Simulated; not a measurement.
## V_N (+3) in a 54-atom cell of GaN (F-43m)

One charge state (+3) of a vacancy in GaN (F-43m), run in a cell of 54 host atoms with 1 N taken out.

Main program and level: unnamed code; plane-wave PAW DFT, r2SCAN; relaxation and single points of a defect supercell at fixed charge in a uniform background.

**1. The starting structure**

The cell holds 53 atoms: 27 Ga and 26 N. Its edges and angles: a = 9.828 Å, b = 9.828 Å, c = 9.828 Å, α = 60.0°, β = 60.0°, γ = 60.0°. It derives from GaN (space group F-43m). Nearest the centre at fractional (0.417, 0.417, 0.417): Ga28 at 2.01 Å, Ga32 at 2.01 Å, Ga44 at 2.01 Å, Ga27 at 2.01 Å, N33 at 3.28 Å, N29 at 3.28 Å, N16 at 3.28 Å, N12 at 3.28 Å. The cell carries charge +3.

Coordinates:

```xyz
53
Lattice="0.0000 6.9497 6.9497 6.9497 0.0000 6.9497 6.9497 6.9497 0.0000" Properties=species:S:1:pos:R:3 pbc="T T T"
Ga    0.0000    0.0000    0.0000
N     1.1583    1.1583    1.1583
Ga    2.3166    2.3166    0.0000
N     3.4749    3.4749    1.1583
Ga    4.6331    4.6331    0.0000
N     5.7914    5.7914    1.1583
Ga    2.3166    0.0000    2.3166
N     3.4749    1.1583    3.4749
Ga    4.6331    2.3166    2.3166
N     5.7914    3.4749    3.4749
Ga    6.9497    4.6331    2.3166
N     8.1080    5.7914    3.4749
Ga    4.6331    0.0000    4.6331
N     5.7914    1.1583    5.7914
Ga    6.9497    2.3166    4.6331
N     8.1080    3.4749    5.7914
Ga    9.2663    4.6331    4.6331
N    10.4246    5.7914    5.7914
Ga    0.0000    2.3166    2.3166
N     1.1583    3.4749    3.4749
Ga    2.3166    4.6331    2.3166
N     3.4749    5.7914    3.4749
Ga    4.6331    6.9497    2.3166
N     5.7914    8.1080    3.4749
Ga    2.3166    2.3166    4.6331
N     3.4749    3.4749    5.7914
Ga    4.6331    4.6331    4.6331
Ga    6.9497    6.9497    4.6331
N     8.1080    8.1080    5.7914
Ga    4.6331    2.3166    6.9497
N     5.7914    3.4749    8.1080
Ga    6.9497    4.6331    6.9497
N     8.1080    5.7914    8.1080
Ga    9.2663    6.9497    6.9497
N    10.4246    8.1080    8.1080
Ga    0.0000    4.6331    4.6331
N     1.1583    5.7914    5.7914
Ga    2.3166    6.9497    4.6331
N     3.4749    8.1080    5.7914
Ga    4.6331    9.2663    4.6331
N     5.7914   10.4246    5.7914
Ga    2.3166    4.6331    6.9497
N     3.4749    5.7914    8.1080
Ga    4.6331    6.9497    6.9497
N     5.7914    8.1080    8.1080
Ga    6.9497    9.2663    6.9497
N     8.1080   10.4246    8.1080
Ga    4.6331    4.6331    9.2663
N     5.7914    5.7914   10.4246
Ga    6.9497    6.9497    9.2663
N     8.1080    8.1080   10.4246
Ga    9.2663    9.2663    9.2663
N    10.4246   10.4246   10.4246
```

Known beforehand: the electronic dielectric constant, 6.00, and the static one, 10.56, computed on the host (DFPT, PBEsol, on the r2SCAN cell), and a cell off the functional's own equilibrium shifts the ionic part.

The relaxed host is scaled by +3.0 % along all axes; the dielectric constants are those of the unstrained host.

The cell's shortest repeat is 9.8 Å.

**2. Relaxation, r2SCAN**

Random displacements of about 0.05 Å break the site symmetry at the start, so that the relaxation can reach a distorted minimum if there is one. Forces are taken on a 2×2×2 shifted mesh. The cell holds 3 electrons fewer than the neutral one, with a uniform background that keeps it neutral on the whole.

File qp3.relax/input.yaml:

```yaml
crystal:
  lattice:
    - [0.0, 6.94970955, 6.94970955]
    - [6.94970955, 0.0, 6.94970955]
    - [6.94970955, 6.94970955, 0.0]
  atoms:
    - { symbol: Ga, position: [0.0, 0.0, 0.0] }
    - { symbol: "N", position: [0.08333333, 0.08333333, 0.08333333] }
    - { symbol: Ga, position: [0.0, 0.0, 0.33333333] }
    - { symbol: "N", position: [0.08333333, 0.08333333, 0.41666667] }
    - { symbol: Ga, position: [0.0, 0.0, 0.66666667] }
    - { symbol: "N", position: [0.08333333, 0.08333333, 0.75] }
    - { symbol: Ga, position: [0.0, 0.33333333, 0.0] }
    - { symbol: "N", position: [0.08333333, 0.41666667, 0.08333333] }
    - { symbol: Ga, position: [0.0, 0.33333333, 0.33333333] }
    - { symbol: "N", position: [0.08333333, 0.41666667, 0.41666667] }
    - { symbol: Ga, position: [0.0, 0.33333333, 0.66666667] }
    - { symbol: "N", position: [0.08333333, 0.41666667, 0.75] }
    - { symbol: Ga, position: [0.0, 0.66666667, 0.0] }
    - { symbol: "N", position: [0.08333333, 0.75, 0.08333333] }
    - { symbol: Ga, position: [0.0, 0.66666667, 0.33333333] }
    - { symbol: "N", position: [0.08333333, 0.75, 0.41666667] }
    - { symbol: Ga, position: [0.0, 0.66666667, 0.66666667] }
    - { symbol: "N", position: [0.08333333, 0.75, 0.75] }
    - { symbol: Ga, position: [0.33333333, 0.0, 0.0] }
    - { symbol: "N", position: [0.41666667, 0.08333333, 0.08333333] }
    - { symbol: Ga, position: [0.33333333, 0.0, 0.33333333] }
    - { symbol: "N", position: [0.41666667, 0.08333333, 0.41666667] }
    - { symbol: Ga, position: [0.33333333, 0.0, 0.66666667] }
    - { symbol: "N", position: [0.41666667, 0.08333333, 0.75] }
    - { symbol: Ga, position: [0.33333333, 0.33333333, 0.0] }
    - { symbol: "N", position: [0.41666667, 0.41666667, 0.08333333] }
    - { symbol: Ga, position: [0.33333333, 0.33333333, 0.33333333] }
    - { symbol: Ga, position: [0.33333333, 0.33333333, 0.66666667] }
    - { symbol: "N", position: [0.41666667, 0.41666667, 0.75] }
    - { symbol: Ga, position: [0.33333333, 0.66666667, 0.0] }
    - { symbol: "N", position: [0.41666667, 0.75, 0.08333333] }
    - { symbol: Ga, position: [0.33333333, 0.66666667, 0.33333333] }
    - { symbol: "N", position: [0.41666667, 0.75, 0.41666667] }
    - { symbol: Ga, position: [0.33333333, 0.66666667, 0.66666667] }
    - { symbol: "N", position: [0.41666667, 0.75, 0.75] }
    - { symbol: Ga, position: [0.66666667, 0.0, 0.0] }
    - { symbol: "N", position: [0.75, 0.08333333, 0.08333333] }
    - { symbol: Ga, position: [0.66666667, 0.0, 0.33333333] }
    - { symbol: "N", position: [0.75, 0.08333333, 0.41666667] }
    - { symbol: Ga, position: [0.66666667, 0.0, 0.66666667] }
    - { symbol: "N", position: [0.75, 0.08333333, 0.75] }
    - { symbol: Ga, position: [0.66666667, 0.33333333, 0.0] }
    - { symbol: "N", position: [0.75, 0.41666667, 0.08333333] }
    - { symbol: Ga, position: [0.66666667, 0.33333333, 0.33333333] }
    - { symbol: "N", position: [0.75, 0.41666667, 0.41666667] }
    - { symbol: Ga, position: [0.66666667, 0.33333333, 0.66666667] }
    - { symbol: "N", position: [0.75, 0.41666667, 0.75] }
    - { symbol: Ga, position: [0.66666667, 0.66666667, 0.0] }
    - { symbol: "N", position: [0.75, 0.75, 0.08333333] }
    - { symbol: Ga, position: [0.66666667, 0.66666667, 0.33333333] }
    - { symbol: "N", position: [0.75, 0.75, 0.41666667] }
    - { symbol: Ga, position: [0.66666667, 0.66666667, 0.66666667] }
    - { symbol: "N", position: [0.75, 0.75, 0.75] }
  host:
    repeats: [3, 3, 3]
    atoms:
      - { symbol: Ga, position: [0.0, 0.0, 0.0] }
      - { symbol: "N", position: [0.25, 0.25, 0.25] }
total_charge: 3
basis:
  ecutwfc: 500
  xc_grid: 2
hamiltonian:
  xc: r2scan
  pseudopotentials: { kind: paw, paw: { folder: soft_1 } }
kpoints:
  mp_grid: { grid: [2, 2, 2], shift: [0.5, 0.5, 0.5] }
scf:
  occupations: { method: fixed }
  max_iter: 60
output:
  forces: true
  charged_corrections:
    epsilon: 6.0
    static_epsilon: 10.56
    defect_position: [0.416667, 0.416667, 0.416667]
relax:
  f_tol: 0.02
  max_steps: 80
  random_displacement: { amplitude: 0.05, seed: 4256 }
checkpoint:
  write: "../qp3.relax.run"
  compress: false
  write_wavefunctions: true
  write_every: 100000
```

The run is started by

```sh
$ dft run input.yaml --threads 4 --pin off --max-ram 15073MiB --backend cpu --events-out ev --progress --plain --runs-dir out
```

Numbers of over 12 decimals in the logs are rounded to 6 here.

What it wrote:

```text
[... repeated set-up lines and file paths are left out, and long positions are rounded to six places ...]
Engine: dft, aarch64-unknown-linux-gnu
Pseudopotentials: kind: paw
Pseudopotential: Ga, paw, valence charge 13, recommended cutoff 500 eV (meta_gga), soft_1/Ga.paw
Pseudopotential: N, paw, valence charge 5, recommended cutoff 500 eV (meta_gga), soft_1/N.paw
Functional definition: r2SCAN
  parameter k0 = 0.174
  parameter k1 = 0.065
  parameter a1 = 4.9479
  exchange = r2scan_x(k0 = k0, k1 = k1, a1 = a1)
  correlation = r2scan_c
Crystal: 53 atoms, lattice volume = 671.321 Å³
Basis set: ecut = 500 eV, 16889 PW (Γ), exchange–correlation on 144×144×144 points (8 copies of the dense FFT grid, shifted against one another)
Bands: 292, of which v1, the nominal top of the filled ones, is band 239 counted from 1 (238 counted from 0)
Symmetry: 1 space group operations
k-points: 4 of 8 (time reversal used)
Non-local potential: Ga, projectors of the file, l = 0: 2, l = 1: 2, l = 2: 3, l = 3: 1
Non-local potential: N, projectors of the file, l = 0: 2, l = 1: 2, l = 2: 1
PAW form: soft (Blöchl's): semilocal exchange-correlation on the pseudo side does not see the compensation charge
PAW frozen core: Ga, regenerated for the run's functional (the file was generated under x = pbe(κ = 0.804, μ = 0.219515), c = pbe(β = 0.066725))
PAW frozen core: N, regenerated for the run's functional (the file was generated under x = pbe(κ = 0.804, μ = 0.219515), c = pbe(β = 0.066725))
PAW one-centre angular grid: Ga, 590 points (default); XC on 160 Gauss nodes
PAW one-centre angular grid: N, 302 points (default); XC on 160 Gauss nodes
Initial density: superposition of atomic densities (chi_scale 0.1, normalization cell, long waves kept (reshape's long-wave potential 0.23 eV rms))
Initial wavefunctions: pseudopotential atomic-orbital guess
Functional: x = r2scan, c = r2scan; τ floored in thin density (d = 2e-4 eV/Å³)
SCF iter   1: F=—  HF=-112413.365182 eV  |F-HF|=—  |Δ(HF+E_count)|=         —  Δρ=1.23e-1  dr2=7.34e1  dr2_τ=5.53e0  ethr=3.10e-3  ⟨swp⟩=4.0  Hψ=3040  notcnv=0  defer=191
preconditioner: auto → Resta (q_TF=auto, 2.578 Å⁻¹)  ε∞=4.2  [insulator: Δε(μ)=0.300 eV  Ē_g=17.556 eV  n_scr=180 (ndim 8)  ℏωp=31.3 eV  f_vac=0.000  ε∞_Penn≈4.2]
SCF iter   2: F=—  HF=-112396.244010 eV  |F-HF|=—  |Δ(HF+E_count)|=    1.71e1  Δρ=5.35e-2  dr2=1.13e1  dr2_τ=1.18e0  ethr=3.10e-3  ⟨swp⟩=3.0  Hψ=2253  notcnv=0  defer=204
SCF iter   3: F=—  HF=-112395.916316 eV  |F-HF|=—  |Δ(HF+E_count)|=   3.28e-1  Δρ=2.45e-2  dr2=4.35e0  dr2_τ=2.49e-1  ethr=2.36e-3  ⟨swp⟩=2.0  Hψ=1287  notcnv=0  defer=201
SCF iter   4: F=—  HF=-112395.565542 eV  |F-HF|=—  |Δ(HF+E_count)|=   3.51e-1  Δρ=1.16e-2  dr2=1.67e0  dr2_τ=1.39e-1  ethr=9.10e-4  ⟨swp⟩=2.8  Hψ=1860  notcnv=0  defer=204
SCF iter   5: F=—  HF=-112395.398328 eV  |F-HF|=—  |Δ(HF+E_count)|=   1.67e-1  Δρ=5.37e-3  dr2=2.19e-1  dr2_τ=8.67e-3  ethr=3.49e-4  ⟨swp⟩=2.0  Hψ=1284  notcnv=0  defer=204
SCF iter   6: F=—  HF=-112395.477145 eV  |F-HF|=—  |Δ(HF+E_count)|=   7.88e-2  Δρ=6.66e-3  dr2=4.09e-1  dr2_τ=2.37e-2  ethr=4.58e-5  ⟨swp⟩=3.0  Hψ=2085  notcnv=0  defer=204
SCF iter   7: F=—  HF=-112395.441384 eV  |F-HF|=—  |Δ(HF+E_count)|=   3.58e-2  Δρ=2.89e-3  dr2=1.40e-1  dr2_τ=1.62e-3  ethr=4.58e-5  ⟨swp⟩=2.0  Hψ=1837  notcnv=0  defer=204
SCF iter   8: F=—  HF=-112395.430598 eV  |F-HF|=—  |Δ(HF+E_count)|=   1.08e-2  Δρ=1.62e-3  dr2=2.06e-2  dr2_τ=4.11e-4  ethr=2.92e-5  ⟨swp⟩=2.0  Hψ=981  notcnv=0  defer=204
SCF iter   9: F=—  HF=-112395.431992 eV  |F-HF|=—  |Δ(HF+E_count)|=   1.39e-3  Δρ=3.28e-3  dr2=8.14e-2  dr2_τ=2.49e-3  ethr=4.31e-6  ⟨swp⟩=2.0  Hψ=1841  notcnv=0  defer=204  recentre
SCF iter  10: F=—  HF=-112395.430090 eV  |F-HF|=—  |Δ(HF+E_count)|=   1.90e-3  Δρ=1.11e-3  dr2=1.13e-2  dr2_τ=1.81e-4  ethr=4.31e-6  ⟨swp⟩=2.0  Hψ=1185  notcnv=0  defer=204
SCF iter  11: F=—  HF=-112395.429539 eV  |F-HF|=—  |Δ(HF+E_count)|=   5.52e-4  Δρ=4.99e-4  dr2=3.11e-3  dr2_τ=2.64e-5  ethr=2.36e-6  ⟨swp⟩=1.0  Hψ=973  notcnv=0  defer=195
SCF iter  12: F=—  HF=-112395.429406 eV  |F-HF|=—  |Δ(HF+E_count)|=   1.33e-4  Δρ=3.21e-4  dr2=7.77e-4  dr2_τ=1.59e-5  ethr=6.51e-7  ⟨swp⟩=1.0  Hψ=1168  notcnv=0  defer=195
SCF iter  13: F=—  HF=-112395.429405 eV  |F-HF|=—  |Δ(HF+E_count)|=   9.38e-7  Δρ=2.84e-4  dr2=6.46e-4  dr2_τ=3.10e-5  ethr=1.63e-7  ⟨swp⟩=2.0  Hψ=1082  notcnv=0  defer=195
SCF iter  14: F=—  HF=-112395.429371 eV  |F-HF|=—  |Δ(HF+E_count)|=   3.42e-5  Δρ=1.14e-4  dr2=5.61e-5  dr2_τ=4.80e-6  ethr=1.35e-7  ⟨swp⟩=1.2  Hψ=974  notcnv=0  defer=195
SCF iter  15: F=—  HF=-112395.429369 eV  |F-HF|=—  |Δ(HF+E_count)|=   1.50e-6  Δρ=7.45e-5  dr2=2.84e-5  dr2_τ=3.42e-7  ethr=1.17e-8  ⟨swp⟩=1.0  Hψ=973  notcnv=0  defer=195
SCF iter  16: F=-112395.429365 eV  HF=-112395.429368 eV  |F-HF|=3.57e-6  |Δ(HF+E_count)|=   6.41e-7  Δρ=2.35e-5  dr2=4.38e-6  dr2_τ=1.86e-7  ethr=2.09e-9  ⟨swp⟩=2.0  Hψ=3113  notcnv=0
SCF 1 converged in 16 iterations: F = -112395.429365 eV  dr2 = 4.38e-6
  greatest PAW one-centre occupation: 0.994 electrons in one spin orbital (limit 2), on the Ga atom at site 26 (counted from 0), in its partial waves of l = 2
relax step   1: F+E_penalty+E_count = -112395.42936480 eV  Δ(F+E_penalty+E_count) = +0.000e0 eV  max|allowed force component| = 1.775e0 eV/Å  Δτ_max = 0.0000 Å  (16 SCF iters, dr2 threshold 1.00e-5 eV, accepted)
[... the SCF cycles and remarks between the steps are left out from here to the last step ...]
relax step   2: F+E_penalty+E_count = -112397.31589649 eV  Δ(F+E_penalty+E_count) = -1.887e0 eV  max|allowed force component| = 1.401e0 eV/Å  Δτ_max = 0.1965 Å  (8 SCF iters, dr2 threshold 1.00e-4 eV, accepted)
relax step   3: F+E_penalty+E_count = -112398.86398456 eV  Δ(F+E_penalty+E_count) = -1.548e0 eV  max|allowed force component| = 5.446e-1 eV/Å  Δτ_max = 0.1915 Å  (7 SCF iters, dr2 threshold 1.00e-4 eV, accepted)
relax step   4: F+E_penalty+E_count = -112399.05028113 eV  Δ(F+E_penalty+E_count) = -1.863e-1 eV  max|allowed force component| = 2.137e-1 eV/Å  Δτ_max = 0.1277 Å  (7 SCF iters, dr2 threshold 4.48e-5 eV, accepted)
relax step   5: F+E_penalty+E_count = -112399.07616325 eV  Δ(F+E_penalty+E_count) = -2.588e-2 eV  max|allowed force component| = 6.796e-2 eV/Å  Δτ_max = 0.0242 Å  (6 SCF iters, dr2 threshold 6.90e-6 eV, accepted)
relax step   6: F+E_penalty+E_count = -112399.07790156 eV  Δ(F+E_penalty+E_count) = -1.738e-3 eV  max|allowed force component| = 7.284e-3 eV/Å  Δτ_max = 0.0041 Å  (7 SCF iters, dr2 threshold 4.67e-7 eV, accepted)
iter 1 solved again at ethr=2.15e-11 eV; its pass at ethr=3.10e-3 eV (dr2=1.03e-7 eV) is discarded
SCF iter   1: F=—  HF=-112399.077902 eV  |F-HF|=—  |Δ(HF+E_count)|=         —  Δρ=3.60e-6  dr2=1.02e-7  dr2_τ=4.29e-9  ethr=2.15e-11  ⟨swp⟩=1.0  Hψ=2961  notcnv=0  defer=176
SCF iter   2: F=-112399.077902 eV  HF=-112399.077902 eV  |F-HF|=2.05e-9  |Δ(HF+E_count)|=   9.82e-9  Δρ=1.71e-6  dr2=2.45e-8  dr2_τ=1.25e-9  ethr=2.09e-11  ⟨swp⟩=2.0  Hψ=3240  notcnv=0
SCF 7 converged in 2 iterations: F = -112399.077902 eV  dr2 = 2.45e-8
relax step   7: F+E_penalty+E_count = -112399.07790160 eV  Δ(F+E_penalty+E_count) = -3.786e-8 eV  max|allowed force component| = 7.281e-3 eV/Å  Δτ_max = 0.0000 Å  (2 SCF iters, accepted)
NSCF: frozen V_eff on 4 k-points
the band table was solved once a step of the walk had ended and its energy, with any forces and stress, was formed, with the checks that follow a solve (4488 applications of the Hamiltonian). They found nothing against the state; [...]
iter 1 solved again at ethr=5.13e-12 eV; its pass at ethr=3.10e-3 eV (dr2=2.45e-8 eV) is discarded
SCF iter   1: F=—  HF=-112399.077902 eV  |F-HF|=—  |Δ(HF+E_count)|=         —  Δρ=1.71e-6  dr2=2.45e-8  dr2_τ=1.25e-9  ethr=5.13e-12  ⟨swp⟩=1.0  Hψ=3244  notcnv=0
SCF iter   2: F=-112399.077902 eV  HF=-112399.077902 eV  |F-HF|=3.49e-10  |Δ(HF+E_count)|=   1.63e-9  Δρ=1.08e-6  dr2=1.06e-8  dr2_τ=9.45e-11  ethr=5.12e-12  ⟨swp⟩=3.0  Hψ=2221  notcnv=0
SCF 8 converged in 2 iterations: F = -112399.077902 eV  dr2 = 1.06e-8
NSCF: frozen V_eff on 4 k-points
the band table was solved once a step of the walk had ended and its energy, with any forces and stress, was formed, with the checks that follow a solve (3482 applications of the Hamiltonian). They found nothing against the state; [...]
SCF converged after 2 iterations
Free energy (F): -112399.077902 eV
Harris-Foulkes:  -112399.077902 eV  (|F-HF|=3.49e-10)
Internal energy: -112399.077902 eV  (E = F + TS)
E sigma→0 (E₀):  -112399.077902 eV
Fermi energy:    7.924409 eV
--- Per-component energies (eV) ---
  E_band       = -1058.616281
  E_kinetic    = 6235.159720
  E_local      = -41459.098914  (includes V_loc(G=0)·N_el)
  E_nonlocal   = -1481.223980
  E_hartree    = 25608.134572
  E_xc         = -3007.580213
  E_vxc        = -3611.649634  (∫ρ·V_xc dr)
  E_paw        = -57667.615356  (= ΣΔE_a)
  E_vpaw       = -12156.276298  (= ΣTr[D̂ρ^β])
  E_aug_tail   = 0.000713  (compensation charges beyond the density's cutoff)
  E_vtau       = 198.205568  (kinetic-family band-sum trace: ∫τ·v_τ [+ j·A + Jᵃ·Aᵃ] dr)
  E_ewald      = -40608.452994
  E_core_change = -18.401449  (= ΣΔE_core)
  E_smearing   = -0.000000  (= −TS)
  E_closure    = 0.000000  (closes the sum)
  E_deformation_potential = 49.166510  (in the stress; not in F)
  Σ components = -112399.077902   (vs F -112399.077902, Δ=0.00e0)
--- Forces (eV/Å), atoms counted from 1 ---
  atom   1  Ga     0.00439813     0.00625724     0.00458088
  atom   2  N      0.00211406     0.00272623     0.00057432
  [... 9 atoms left out ...]
  atom  12  N     -0.00204626    -0.00253565     0.00141140
  [... 3 atoms left out ...]
  atom  16  N      0.00172481     0.00159612    -0.00139031
  [... 10 atoms left out ...]
  atom  27  Ga    -0.00090370    -0.00180337     0.00057912
  atom  28  Ga     0.00402578     0.00332112    -0.00278711
  atom  29  N     -0.00134677     0.00023964     0.00355844
  [... 2 atoms left out ...]
  atom  32  Ga     0.00102438    -0.00144506     0.00141912
  atom  33  N      0.00258181     0.00230923     0.00019217
  [... 5 atoms left out ...]
  atom  39  N      0.00131419     0.00057036    -0.00188284
  [... 4 atoms left out ...]
  atom  44  Ga    -0.00313647     0.00063168     0.00183711
  atom  45  N      0.00261849     0.00300974    -0.00003556
  [... 8 atoms left out ...]
  max |Σ_I F_I| component: 7.51e-3 eV/Å
--- Charged-cell corrections in eV (Makov–Payne, q = +3.000 e, ε = 10.560) ---
  F (periodic)     = -112399.077902  (uncorrected; the corrections below are reported, never added to it)
  E_corr1          = +2.024091  (monopole, q²α_M/2εL)
  F Makov-Payne    = -112397.053811  (F + E_corr1; no measured alignment; for a localised charge, not one spread in a band: unchecked)
  no potential alignment in this run, which stands beside a crystal: run the host's input off dft write-host-input, and read the two finished runs by dft place-levels (neither reads a slab, a wire or a sheet, whose cell leaves a vacuum)
--- Band table (eV) ---
  k-point 0: bands = ["-8.1237", "-7.8373", "-7.7706", "-7.7702", [... 284 left out ...] "16.8101", "16.8102", "16.9411", "17.0751"]
  k-point 1: bands = ["-8.0073", "-7.9032", "-7.8280", "-7.8006", [... 284 left out ...] "16.6543", "16.6696", "16.7126", "17.1732"]
  [... further k-points left out ...]
--- Relaxed structure (7 steps of the walk, 7 accepted, 0 SCFs on fresh bases) ---
  F+E_penalty+E_count = -112399.07790160 eV   max|allowed force component| = 7.281e-3 eV/Å
  atoms:
    - { symbol: Ga, position: [-5.026765917561543e-5, -0.000169, -0.001091] }
    - { symbol: N, position: [0.083860, 0.083750, 0.082819] }
    [... 9 atoms left out ...]
    - { symbol: N, position: [0.082897, 0.417697, 0.749200] }
    [... 3 atoms left out ...]
    - { symbol: N, position: [0.082908, 0.750107, 0.416766] }
    [... 10 atoms left out ...]
    - { symbol: Ga, position: [0.316047, 0.315940, 0.315024] }
    - { symbol: Ga, position: [0.316064, 0.315948, 0.719512] }
    - { symbol: N, position: [0.417818, 0.417706, 0.749210] }
    [... 2 atoms left out ...]
    - { symbol: Ga, position: [0.316055, 0.720484, 0.315003] }
    - { symbol: N, position: [0.417837, 0.750109, 0.416783] }
    [... 5 atoms left out ...]
    - { symbol: N, position: [0.750211, 0.082808, 0.416771] }
    [... 4 atoms left out ...]
    - { symbol: Ga, position: [0.720570, 0.315962, 0.315028] }
    - { symbol: N, position: [0.750220, 0.417731, 0.416790] }
    [... 8 atoms left out ...]
```

Wall time 6.5 min (4 threads of Arm Neoverse V2, shared host); peak memory 5.4 GiB.

Relaxation path:

| step | energy less that of the first step (eV) | largest force component (eV/Å) |
| --- | --- | --- |
| 1 | 0.0000 | 1.7747 |
| 2 | -1.8865 | 1.4007 |
| 3 | -3.4346 | 0.5446 |
| 4 | -3.6209 | 0.2137 |
| 5 | -3.6468 | 0.0680 |
| 6 | -3.6485 | 0.0073 |
| 7 | -3.6485 | 0.0073 |

The atoms that moved most (Å, from the sites as typed, ahead of the random displacement, the mean shift of all atoms taken out):

```
atom      dx      dy      dz  length
Ga27  -0.247  -0.248  -0.248   0.429
Ga32   0.247  -0.248   0.247   0.429
Ga44  -0.247   0.247   0.247   0.428
Ga28   0.247   0.247  -0.247   0.428
Ga11  -0.007   0.006  -0.033   0.035
Ga42  -0.033   0.006  -0.007   0.035
Ga46  -0.006   0.033  -0.006   0.035
Ga23   0.006  -0.007  -0.033   0.035
```

The largest force component ends at 0.0073 eV/Å, within the tolerance of 0.02 eV/Å. The energy fell by 3.65 eV, counted from the randomly displaced start.

Neighbours of the ideal centre at the end:

| atom | distance (Å) |
| --- | --- |
| Ga28 | 2.430 |
| Ga27 | 2.431 |
| Ga32 | 2.438 |
| Ga44 | 2.439 |
| N12 | 3.274 |
| N10 | 3.275 |
| N24 | 3.275 |
| N22 | 3.275 |
| N16 | 3.279 |
| N29 | 3.279 |
| N26 | 3.280 |
| N39 | 3.280 |
| N33 | 3.284 |
| N31 | 3.284 |
| N45 | 3.284 |
| N43 | 3.284 |

(Part 1 of 2 ends here.)

[Logs are printed without paths, hosts, clocks, repeated set-up lines and the standing remarks that a program may print on its own settings, such as how far it seeks lower states.]

[Hosts, paths, dates, database ids (printed as entryN), source tags and the programs' standing remarks are cut or masked in the printed files.]

[A defect's name tells the site on which it was built; relaxed atoms can leave that site.]

[For some hosts the program warned that the k-mesh of the response run may be too coarse for force constants and the static dielectric constant; such warnings are not shown here.]
